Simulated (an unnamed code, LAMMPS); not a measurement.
# Glassy 54SiO2-18MgO-26ZnO-3NiO (mol %) (99 atoms) in motion

Aim: follow glassy 54SiO2-18MgO-26ZnO-3NiO (mol %) (99 atoms) for a short time with forces from DFT, then look at structure and electrons in the last frame.

Program: the unnamed code. Level of theory: Kohn-Sham DFT, revPBE, PAW (set soft_2), plane waves. Results are calculated unless marked as measured.

### 1. Starting point

The cell holds 99 atoms: 21 Si, 7 Mg, 10 Zn, 1 Ni and 60 O. Cell: a = 10.931 Å, b = 10.931 Å, c = 10.931 Å, α = 90.0°, β = 90.0°, γ = 90.0°. 99 atoms (21 Si, 7 Mg, 10 Zn, 1 Ni, 60 O) placed at random at 2.94 g/cm³, melted at 4000 K for 10 ps at fixed volume with the Morse and Coulomb pair potential with partial charges (Pedone, Malavasi, Menziani, Cormack and Segre, J. Phys. Chem. B 110, 11780 (2006)). Quenched from 4000 K to 300 K at 10 K/ps and fixed volume, held 10 ps at zero pressure.

Limits known from the start: The quench rate of 10 K/ps is orders of magnitude faster than experiment, which tends to freeze in extra defects. The network of bonds at the start is that of the classical potential that made the cell. Without a Hubbard term or exact exchange, open shells on Ni are likely too delocalised. Only the Γ point is sampled, in a cell whose shortest periodic width is 11 Å.

### 2. Making the structure

A classical potential supplies the starting structure, since it reaches far longer times than DFT.

This step: classical MD, Morse and Coulomb pair potential with partial charges (Pedone, Malavasi, Menziani, Cormack and Segre, J. Phys. Chem. B 110, 11780 (2006)) (LAMMPS 22 Jul 2025 - Update 4).

File in.lmp:

```
# melt-quench of Si21Mg7Zn10Ni1O60
units metal
atom_style charge
boundary p p p
region box block 0 11.1104 0 11.1104 0 11.1104
create_box 5 box
mass 1 28.0850   # Si
mass 2 24.3050   # Mg
mass 3 65.3800   # Zn
mass 4 58.6934   # Ni
mass 5 15.9990   # O
create_atoms 1 random 21 89726 NULL overlap 1.5 maxtry 2000
create_atoms 2 random 7 89733 NULL overlap 1.5 maxtry 2000
create_atoms 3 random 10 89740 NULL overlap 1.5 maxtry 2000
create_atoms 4 random 1 89747 NULL overlap 1.5 maxtry 2000
create_atoms 5 random 60 89754 NULL overlap 1.5 maxtry 2000
pair_style hybrid/overlay pedone 5.5 coul/long 8.0
pair_coeff * * coul/long
pair_coeff 1 5 pedone 0.340554 2.006700 2.100000 1   # Si-O
pair_coeff 2 5 pedone 0.038908 2.281000 2.586153 5   # Mg-O
pair_coeff 3 5 pedone 0.001221 3.150679 2.851850 1   # Zn-O
pair_coeff 4 5 pedone 0.029356 2.679137 2.500754 3   # Ni-O
pair_coeff 5 5 pedone 0.042395 1.379316 3.618701 22   # O-O
set type 1 charge 2.4
set type 2 charge 1.2
set type 3 charge 1.2
set type 4 charge 1.2
set type 5 charge -1.2
kspace_style pppm 1.0e-4
neigh_modify delay 0 every 1 check yes
thermo_style custom step time temp pe press density
thermo_modify norm yes
timestep 0.002
thermo 100
# [... 15 lines left out ...]
fix md all nvt temp 4000 300 0.2
run 185000 post no
unfix md
thermo 1666
fix md all npt temp 300 300 0.2 iso 0 0 2
run 5000 post no
unfix md
write_dump all custom glass.dump id type xs ys zs modify sort id
```

Run with:

```sh
$ lmp -in in.lmp -log none -nocite
```

Numbers of over 12 decimals in the logs are rounded to 6 here.

The program printed:

```text
LAMMPS (22 Jul 2025 - Update 4)
Created orthogonal box = (0 0 0) to (11.1104 11.1104 11.1104)
Created 21 atoms
Created 7 atoms
Created 10 atoms
Created 1 atoms
Created 60 atoms
PPPM initialization ...
  G vector (1/distance) = 0.38067737
  grid = 12 12 12
  estimated relative force accuracy = 5.9367739e-05
   Step          Time           Temp          PotEng         Press         Density
         0   0              0             -2.0552638      653231.25      2.9450092
        64   0.128          0             -13.994075     -9894.371       2.9450092
64 steps with 99 atoms
Minimization stats:
[... 18 lines left out ...]
[... 1 line left out ...]
5000 steps with 99 atoms
   Step          Time           Temp          PotEng         Press         Density
[... 12 lines left out ...]
185000 steps with 99 atoms
   Step          Time           Temp          PotEng         Press         Density
[... 1 line left out ...]
    191590   383.18         326.7586      -14.175448     -1566.4528      3.098003
    193256   386.512        297.97031     -14.174751     -469.41333      3.035418
    194922   389.844        294.80511     -14.179792     -3403.2924      3.0435606
    196000   392            335.17477     -14.177689     -556.53952      3.0925548
5000 steps with 99 atoms
```

### 3. Dynamics started at 300 K

A Nosé–Hoover thermostat steers the temperature while disturbing the dynamics little. The time step is 1.0 fs.

File input.yaml:

```yaml
crystal:
  lattice:
    - [10.93082, 0.0, 0.0]
    - [0.0, 10.93082, 0.0]
    - [0.0, 0.0, 10.93082]
  atoms:
    - { symbol: Si, position: [0.78232, 0.64952, 0.13039] }
    - { symbol: Si, position: [0.31605, 0.18836, 0.16233] }
    - { symbol: Si, position: [0.10181, 0.22247, 0.32512] }
    - { symbol: Si, position: [0.84419, 0.11877, 0.29862] }
    - { symbol: Si, position: [0.9223, 0.57448, 0.75989] }
    - { symbol: Si, position: [0.50135, 0.0205, 0.02936] }
    - { symbol: Si, position: [0.47734, 0.40528, 0.46984] }
    - { symbol: Si, position: [0.85315, 0.61253, 0.48704] }
    - { symbol: Si, position: [0.23499, 0.53288, 0.00534] }
    - { symbol: Si, position: [0.03008, 0.83118, 0.45086] }
    - { symbol: Si, position: [0.17447, 0.18146, 0.93057] }
    - { symbol: Si, position: [0.42376, 0.45899, 0.18841] }
    - { symbol: Si, position: [0.42591, 0.86176, 0.37472] }
    - { symbol: Si, position: [0.81951, 0.8214, 0.89773] }
    - { symbol: Si, position: [0.87982, 0.04241, 0.57229] }
    - { symbol: Si, position: [0.26015, 0.6748, 0.53454] }
    - { symbol: Si, position: [0.69104, 0.23325, 0.93032] }
    - { symbol: Si, position: [0.18704, 0.69273, 0.78974] }
    - { symbol: Si, position: [0.07968, 0.9117, 0.91901] }
    - { symbol: Si, position: [0.31988, 0.35261, 0.78178] }
    - { symbol: Si, position: [0.60439, 0.50431, 0.96227] }
    - { symbol: Mg, position: [0.1171, 0.18344, 0.65341] }
    - { symbol: Mg, position: [0.66098, 0.01486, 0.75411] }
    - { symbol: Mg, position: [0.59917, 0.61976, 0.3818] }
    - { symbol: Mg, position: [0.95401, 0.38413, 0.98212] }
    - { symbol: Mg, position: [0.67547, 0.8749, 0.22889] }
    - { symbol: Mg, position: [0.9542, 0.82395, 0.17352] }
    - { symbol: Mg, position: [0.20676, 0.86017, 0.18234] }
    - { symbol: Zn, position: [0.36444, 0.06254, 0.78887] }
    - { symbol: Zn, position: [0.04786, 0.51706, 0.21875] }
    - { symbol: Zn, position: [0.19247, 0.38971, 0.51083] }
    - { symbol: Zn, position: [0.57961, 0.24664, 0.66171] }
    - { symbol: Zn, position: [0.41363, 0.95511, 0.60924] }
    - { symbol: Zn, position: [0.88845, 0.25449, 0.80284] }
    - { symbol: Zn, position: [0.52934, 0.63379, 0.68625] }
    - { symbol: Zn, position: [0.65534, 0.83635, 0.55098] }
    - { symbol: Zn, position: [0.31423, 0.1403, 0.47486] }
    - { symbol: Zn, position: [0.75324, 0.33712, 0.40549] }
    - { symbol: Ni, position: [0.52967, 0.79568, 0.85837], spin: 2.0 }
    - { symbol: O, position: [0.59455, 0.13372, 0.98329] }
    - { symbol: O, position: [0.71634, 0.19066, 0.78938] }
    - { symbol: O, position: [0.71783, 0.67565, 0.5214] }
    - { symbol: O, position: [0.07729, 0.85443, 0.30987] }
    - { symbol: O, position: [0.10174, 0.49386, 0.03585] }
    - { symbol: O, position: [0.90511, 0.56267, 0.60996] }
    - { symbol: O, position: [0.21537, 0.34929, 0.68504] }
    - { symbol: O, position: [0.26423, 0.0692, 0.63322] }
    - { symbol: O, position: [0.58201, 0.93048, 0.10202] }
    - { symbol: O, position: [0.39339, 0.09097, 0.0987] }
    - { symbol: O, position: [0.7596, 0.96469, 0.61796] }
    - { symbol: O, position: [0.27423, 0.665, 0.68449] }
    - { symbol: O, position: [0.85341, 0.69526, 0.81898] }
    - { symbol: O, position: [0.93679, 0.91616, 0.89587] }
    - { symbol: O, position: [0.08379, 0.3636, 0.28267] }
    - { symbol: O, position: [0.20253, 0.21363, 0.06768] }
    - { symbol: O, position: [0.92081, 0.63287, 0.17958] }
    - { symbol: O, position: [0.5693, 0.84044, 0.3869] }
    - { symbol: O, position: [0.7325, 0.5581, 0.02826] }
    - { symbol: O, position: [0.14823, 0.04116, 0.91155] }
    - { symbol: O, position: [0.3874, 0.31404, 0.18352] }
    - { symbol: O, position: [0.40531, 0.99619, 0.43539] }
    - { symbol: O, position: [0.6903, 0.87954, 0.86211] }
    - { symbol: O, position: [0.97513, 0.94526, 0.51856] }
    - { symbol: O, position: [0.36226, 0.75088, 0.46323] }
    - { symbol: O, position: [0.6044, 0.33553, 0.50323] }
    - { symbol: O, position: [0.83072, 0.12332, 0.45768] }
    - { symbol: O, position: [0.98816, 0.14594, 0.27884] }
    - { symbol: O, position: [0.51284, 0.81486, 0.67635] }
    - { symbol: O, position: [0.48989, 0.47928, 0.32572] }
    - { symbol: O, position: [0.88816, 0.44425, 0.8162] }
    - { symbol: O, position: [0.44172, 0.96354, 0.91068] }
    - { symbol: O, position: [0.09632, 0.85486, 0.05111] }
    - { symbol: O, position: [0.10918, 0.22682, 0.47235] }
    - { symbol: O, position: [0.76329, 0.22417, 0.26174] }
    - { symbol: O, position: [0.4733, 0.52788, 0.54685] }
    - { symbol: O, position: [0.06011, 0.2551, 0.87629] }
    - { symbol: O, position: [0.13137, 0.82978, 0.81224] }
    - { symbol: O, position: [0.06797, 0.60448, 0.77977] }
    [... 15 atom lines left out ...]
    - { symbol: O, position: [0.29984, 0.53597, 0.139] }
    - { symbol: O, position: [0.23658, 0.15368, 0.28598] }
    - { symbol: O, position: [0.36303, 0.32076, 0.46862] }
    - { symbol: O, position: [0.21544, 0.5619, 0.47117] }
    - { symbol: O, position: [0.29649, 0.21235, 0.85343] }
    - { symbol: O, position: [0.82385, 0.49827, 0.3977] }
magnetization:
  spin_polarized: true
kpoints:
  mp_grid: { grid: [1, 1, 1] }
hamiltonian:
  xc: revpbe
scf:
  occupations: { method: gaussian, width: 0.025 }
output:
  forces: true
md:
  timestep: 1.0
  n_steps: 90
  ensemble: nvt_nose_hoover
  temperature: 300
  initial_velocities: maxwell_boltzmann
  seed: 37
```

Run with:

```sh
$ dft run input.yaml --threads 8 --pin off --max-ram 15872MiB --backend cpu --events-out ev --progress --plain --runs-dir out
```

The program printed:

```text
Warning: md: disabling space-group detection — thermal motion breaks the input geometry's symmetry, so no spatial operation reduces the k-mesh or symmetrises the density; time reversal is kept, so that k and −k are solved as one point where they differ and the mesh holds both, and exact exchange and, on two spinor components, a DFT+U term hold to it where the run has them: [...]
Engine: dft, x86_64-unknown-linux-gnu
Pseudopotentials: kind: paw
Pseudopotential: Si, paw, valence charge 4, recommended cutoff 420 eV (normal), Si.paw
Pseudopotential: Mg, paw, valence charge 10, recommended cutoff 420 eV (normal), Mg.paw
Pseudopotential: Zn, paw, valence charge 12, recommended cutoff 420 eV (normal), Zn.paw
Pseudopotential: Ni, paw, valence charge 18, recommended cutoff 420 eV (normal), Ni.paw
Pseudopotential: O, paw, valence charge 6, recommended cutoff 420 eV (normal), O.paw
[... 5 lines on functional and potentials left out ...]
Crystal: 99 atoms, lattice volume = 1306.045 Å³
Basis set: ecut = 420 eV, 25533 PW (Γ), exchange–correlation on 150×150×150 points (8 copies of the dense FFT grid, shifted against one another)
Bands: 426, of which v1, the nominal top of the filled ones, is band 326 counted from 1 (325 counted from 0)
Symmetry: 1 space group operations
k-points: 1
[... 16 lines on functional and potentials left out ...]
Initial density: superposition of atomic densities (chi_scale 0.1, normalization cell, long waves 45 % of neutral atoms (reshape's long-wave potential 1.45 eV rms, cloud 2.07 Å wide))
Starting moments: Σ|m| = 2 μB on 1 of 99 sites
Initial wavefunctions: pseudopotential atomic-orbital guess
Functional: x = revpbe(κ = 1.245, μ = 0.219515), c = pbe(β = 0.066725)
SCF iter   1: F=—  HF=-100211.960594 eV  |F-HF|=—  |Δ(HF+E_count)|=         —  Δρ=8.70e-2 (↑5.85e-2 ↓8.70e-2)  dr2=2.47e2  dr2_m=7.48e0  M=0.000 μB ∫|m|=0.135 μB  β_m=0.30  ethr=3.10e-3  ⟨swp⟩=7.0  Hψ=3345  notcnv=0  defer=162
preconditioner: auto → Resta (q_TF=auto, 2.430 Å⁻¹)  ε∞=3.3  [insulator: Δε(μ)=0.103 eV  Ē_g=16.307 eV  σ=0.025 eV  W_gap=1.00  n_scr=304 (ndim 8)  ℏωp=24.9 eV  f_vac=0.072  D(μ)=1.24/eV (n_scr^D=0)  ε∞_Penn≈3.3]
spin=Collinear: Resta preconditioning applied to the charge; magnetization (m = ρ↑ − ρ↓) channel mixes plain (no charge-response kernel on spin).
SCF iter   2: F=—  HF=-100163.448938 eV  |F-HF|=—  |Δ(HF+E_count)|=    4.85e1  Δρ=3.82e-2 (↑3.26e-2 ↓3.82e-2)  dr2=5.62e1  dr2_m=8.20e-1  M=2.000 μB ∫|m|=2.073 μB  β_m=1.00  ethr=3.10e-3  ⟨swp⟩=4.0  Hψ=1662  notcnv=0  defer=190
SCF iter   3: F=—  HF=-100152.685486 eV  |F-HF|=—  |Δ(HF+E_count)|=    1.08e1  Δρ=2.32e-2 (↑2.00e-2 ↓2.32e-2)  dr2=2.24e1  dr2_m=4.46e-1  M=1.999 μB ∫|m|=2.063 μB  β_m=0.30  ethr=3.10e-3  ⟨swp⟩=3.0  Hψ=1646  notcnv=0  defer=190
SCF iter   4: F=—  HF=-100148.804611 eV  |F-HF|=—  |Δ(HF+E_count)|=    3.88e0  Δρ=1.24e-2 (↑1.11e-2 ↓1.24e-2)  dr2=4.90e0  dr2_m=3.30e-2  M=2.000 μB ∫|m|=2.099 μB  β_m=1.00  ethr=3.10e-3  ⟨swp⟩=3.0  Hψ=1622  notcnv=0  defer=190
SCF iter   5: F=—  HF=-100148.488398 eV  |F-HF|=—  |Δ(HF+E_count)|=   3.16e-1  Δρ=5.82e-3 (↑5.82e-3 ↓5.72e-3)  dr2=1.36e0  dr2_m=1.15e-2  M=2.000 μB ∫|m|=2.095 μB  β_m=0.30  ethr=7.52e-4  ⟨swp⟩=3.0  Hψ=1318  notcnv=0  defer=190
SCF iter   6: F=—  HF=-100148.842627 eV  |F-HF|=—  |Δ(HF+E_count)|=   3.54e-1  Δρ=2.42e-3 (↑2.37e-3 ↓2.42e-3)  dr2=2.17e-1  dr2_m=5.43e-3  M=2.000 μB ∫|m|=2.096 μB  β_m=0.30  ethr=2.08e-4  ⟨swp⟩=3.5  Hψ=1524  notcnv=0  defer=191
SCF iter   7: F=—  HF=-100148.977640 eV  |F-HF|=—  |Δ(HF+E_count)|=   1.35e-1  Δρ=1.57e-3 (↑1.57e-3 ↓1.38e-3)  dr2=9.21e-2  dr2_m=1.37e-3  M=2.000 μB ∫|m|=2.098 μB  β_m=1.00  ethr=3.32e-5  ⟨swp⟩=3.0  Hψ=1327  notcnv=0  defer=191
SCF iter   8: F=—  HF=-100149.061635 eV  |F-HF|=—  |Δ(HF+E_count)|=   8.40e-2  Δρ=1.10e-3 (↑4.50e-4 ↓1.10e-3)  dr2=1.87e-2  dr2_m=3.42e-3  M=2.000 μB ∫|m|=2.098 μB  β_m=0.30  ethr=1.41e-5  ⟨swp⟩=3.5  Hψ=1330  notcnv=0  defer=191
SCF iter   9: F=—  HF=-100149.078013 eV  |F-HF|=—  |Δ(HF+E_count)|=   1.64e-2  Δρ=3.68e-4 (↑3.18e-4 ↓3.68e-4)  dr2=3.34e-3  dr2_m=4.09e-4  M=2.000 μB ∫|m|=2.101 μB  β_m=1.00  ethr=2.86e-6  ⟨swp⟩=2.0  Hψ=1322  notcnv=0  defer=191
SCF iter  10: F=—  HF=-100149.088348 eV  |F-HF|=—  |Δ(HF+E_count)|=   1.03e-2  Δρ=2.10e-4 (↑2.10e-4 ↓1.82e-4)  dr2=1.50e-3  dr2_m=2.78e-5  M=2.000 μB ∫|m|=2.104 μB  β_m=1.00  ethr=5.12e-7  ⟨swp⟩=2.0  Hψ=1321  notcnv=0  defer=191
SCF iter  11: F=—  HF=-100149.093707 eV  |F-HF|=—  |Δ(HF+E_count)|=   5.36e-3  Δρ=1.65e-4 (↑7.80e-5 ↓1.65e-4)  dr2=4.53e-4  dr2_m=8.03e-5  M=2.000 μB ∫|m|=2.106 μB  β_m=1.00  ethr=2.30e-7  ⟨swp⟩=2.0  Hψ=1322  notcnv=0  defer=191
SCF iter  12: F=—  HF=-100149.095136 eV  |F-HF|=—  |Δ(HF+E_count)|=   1.43e-3  Δρ=5.51e-5 (↑3.84e-5 ↓5.51e-5)  dr2=1.16e-4  dr2_m=2.17e-6  M=2.000 μB ∫|m|=2.106 μB  β_m=1.00  ethr=6.95e-8  ⟨swp⟩=2.0  Hψ=1312  notcnv=0  defer=191
SCF iter  13: F=—  HF=-100149.095933 eV  |F-HF|=—  |Δ(HF+E_count)|=   7.96e-4  Δρ=2.21e-5 (↑1.97e-5 ↓2.21e-5)  dr2=1.49e-5  dr2_m=7.86e-7  M=2.000 μB ∫|m|=2.106 μB  β_m=0.30  ethr=1.79e-8  ⟨swp⟩=2.0  Hψ=1309  notcnv=0  defer=191
Mixer restart at iter 13: flushing history
[...]
md step     9: t =     9.00 fs  T =   478.0 K  F+E_penalty+E_count = -100151.37286912 eV  E_kin = 6.055504 eV  conserved = -100145.30813636 eV  (5 SCF iters)
md step    10: t =    10.00 fs  T =   478.5 K  F+E_penalty+E_count = -100151.38140107 eV  E_kin = 6.061220 eV  conserved = -100145.30713917 eV  (9 SCF iters)
md step    11: t =    11.00 fs  T =   474.2 K  F+E_penalty+E_count = -100151.33060437 eV  E_kin = 6.006934 eV  conserved = -100145.30611156 eV  (4 SCF iters)
md step    12: t =    12.00 fs  T =   466.3 K  F+E_penalty+E_count = -100151.23509360 eV  E_kin = 5.907258 eV  conserved = -100145.30512267 eV  (4 SCF iters)
md step    13: t =    13.00 fs  T =   456.0 K  F+E_penalty+E_count = -100151.10922340 eV  E_kin = 5.776620 eV  conserved = -100145.30418564 eV  (4 SCF iters)
md step    14: t =    14.00 fs  T =   444.4 K  F+E_penalty+E_count = -100150.96687213 eV  E_kin = 5.629013 eV  conserved = -100145.30327241 eV  (4 SCF iters)
md step    15: t =    15.00 fs  T =   432.5 K  F+E_penalty+E_count = -100150.82176207 eV  E_kin = 5.478271 eV  conserved = -100145.30235586 eV  (4 SCF iters)
md step    16: t =    16.00 fs  T =   421.4 K  F+E_penalty+E_count = -100150.68764085 eV  E_kin = 5.338182 eV  conserved = -100145.30146167 eV  (4 SCF iters)
md step    17: t =    17.00 fs  T =   412.2 K  F+E_penalty+E_count = -100150.57787125 eV  E_kin = 5.222072 eV  conserved = -100145.30066576 eV  (4 SCF iters)
md step    18: t =    18.00 fs  T =   405.9 K  F+E_penalty+E_count = -100150.50431018 eV  E_kin = 5.141708 eV  conserved = -100145.30006938 eV  (3 SCF iters)
md step    19: t =    19.00 fs  T =   403.1 K  F+E_penalty+E_count = -100150.47570437 eV  E_kin = 5.105701 eV  conserved = -100145.29978288 eV  (4 SCF iters)
md step    20: t =    20.00 fs  T =   404.0 K  F+E_penalty+E_count = -100150.49603856 eV  E_kin = 5.117896 eV  conserved = -100145.29989179 eV  (9 SCF iters)
md step    21: t =    21.00 fs  T =   408.6 K  F+E_penalty+E_count = -100150.56333194 eV  E_kin = 5.176212 eV  conserved = -100145.30041750 eV  (4 SCF iters)
md step    22: t =    22.00 fs  T =   416.2 K  F+E_penalty+E_count = -100150.66927601 eV  E_kin = 5.272295 eV  conserved = -100145.30131414 eV  (4 SCF iters)
md step    23: t =    23.00 fs  T =   425.7 K  F+E_penalty+E_count = -100150.79996253 eV  E_kin = 5.392254 eV  conserved = -100145.30247094 eV  (4 SCF iters)
[...]
md step    83: t =    83.00 fs  T =   409.8 K  F+E_penalty+E_count = -100151.67923613 eV  E_kin = 5.191002 eV  conserved = -100145.30395471 eV  (4 SCF iters)
md step    84: t =    84.00 fs  T =   410.5 K  F+E_penalty+E_count = -100151.70395309 eV  E_kin = 5.200070 eV  conserved = -100145.30395173 eV  (4 SCF iters)
md step    85: t =    85.00 fs  T =   412.5 K  F+E_penalty+E_count = -100151.74559302 eV  E_kin = 5.225880 eV  conserved = -100145.30424884 eV  (5 SCF iters)
md step    86: t =    86.00 fs  T =   415.5 K  F+E_penalty+E_count = -100151.79943855 eV  E_kin = 5.263691 eV  conserved = -100145.30480966 eV  (4 SCF iters)
md step    87: t =    87.00 fs  T =   418.8 K  F+E_penalty+E_count = -100151.85676664 eV  E_kin = 5.304837 eV  conserved = -100145.30553702 eV  (4 SCF iters)
md step    88: t =    88.00 fs  T =   421.4 K  F+E_penalty+E_count = -100151.90636742 eV  E_kin = 5.338235 eV  conserved = -100145.30628999 eV  (4 SCF iters)
md step    89: t =    89.00 fs  T =   422.5 K  F+E_penalty+E_count = -100151.93673665 eV  E_kin = 5.352556 eV  conserved = -100145.30691295 eV  (4 SCF iters)
md step    90: t =    90.00 fs  T =   421.4 K  F+E_penalty+E_count = -100151.93853929 eV  E_kin = 5.338667 eV  conserved = -100145.30725909 eV  (9 SCF iters)
SCF converged after 9 iterations
Magnetization: 2.0000 μB (327.0000 up, 325.0000 down)
Absolute magnetization: 2.1140 μB (∫|ρ↑−ρ↓|, with the PAW one-centre terms)
Spin contamination: 0.0028 ħ² per cell (⟨S²⟩ above its minimum at these occupations)
Per-site moments (μB) at R_I (Å): [(6.883125458526473e-6, 0.674242), (4.1414995398644566e-5, 0.662294), (1.1304847812142961e-6, 0.655793), (-1.0678056526449835e-6, 0.677551), (-1.04685881281337e-5, 0.658502), [...]
Free energy (F): -100151.938539 eV
Harris-Foulkes:  -100151.938539 eV  (|F-HF|=7.39e-8)
Internal energy: -100151.938539 eV  (E = F + TS)
E sigma→0 (E₀):  -100151.938539 eV
Fermi energy:    5.141805 eV
--- Per-component energies (eV) ---
  E_band       = -4463.725129
  E_kinetic    = 13709.928727
  E_local      = -69875.035043  (includes V_loc(G=0)·N_el)
  E_nonlocal   = 10842.238858
  E_hartree    = 27694.841531
  E_xc         = -7290.107254
  E_vxc        = -7554.306635  (∫ρ·V_xc dr)
  E_paw        = -42453.901285  (= ΣΔE_a)
  E_vpaw       = -6976.378223  (= ΣTr[D̂ρ^β])
  E_aug_tail   = 0.146289  (compensation charges beyond the density's cutoff)
  E_ewald      = -32777.994608
  E_core_change = -2.055753  (= ΣΔE_core)
  E_smearing   = -0.000000  (= −TS)
  E_closure    = 0.000000  (closes the sum)
  Σ components = -100151.938539   (vs F -100151.938539, Δ=0.00e0)
--- Forces (eV/Å), atoms counted from 1 ---
  atom   1  Si    -2.06881427     0.29354622     2.25445304
  atom   2  Si    -1.60334369     1.14082444    -0.39682818
  atom   3  Si     1.39669728    -1.05816441     1.35514985
  atom   4  Si    -1.06247804    -0.28065791     0.30852111
  atom   5  Si     1.05943046    -1.00083045     0.28853617
  atom   6  Si     0.11927264    -0.83621188    -0.22081643
  atom   7  Si    -1.81704832    -0.24176341     1.25540734
  atom   8  Si    -0.37219527     0.75392447    -2.70176854
  atom   9  Si    -0.51649577    -0.79352871     0.24936333
  atom  10  Si    -0.01817083    -1.34252623     1.40294339
  atom  11  Si    -0.01685362    -0.98755061     0.40716185
  atom  12  Si    -0.68756724    -1.57322074     0.36703549
  atom  13  Si    -1.03265575     1.13270983     1.00445648
  atom  14  Si     0.63949384    -0.94390285     1.36674073
[...]
atom  98  O      0.02196351     0.16785427    -0.22583518
  atom  99  O     -0.34911769    -0.64048970    -0.68346912
  max |Σ_I F_I| component: 2.24e-4 eV/Å
--- MD trajectory: 90 steps, t = 0.0 → 90.0 fs ---
  final state: T = 421.4 K   F+E_penalty+E_count = -100151.93853929 eV   E_kin = 5.338667 eV
  conserved energy: peak-to-peak 1.474e-2 eV (1.489e-4 eV/atom) over 90.0 fs
```

Elapsed: 5.5 min, on 8 threads of AMD EPYC 9R45, shared host; peak memory 3.5 GiB.

The program notes that it switched symmetry off.

[end of part 1 of 3]

[Logs are printed without paths, hosts, clocks, repeated set-up lines and the standing remarks that a program may print on its own settings, such as how far it seeks lower states.]

[Hosts, paths, dates, database ids (printed as entryN), source tags and the programs' standing remarks are cut or masked in the printed files.]
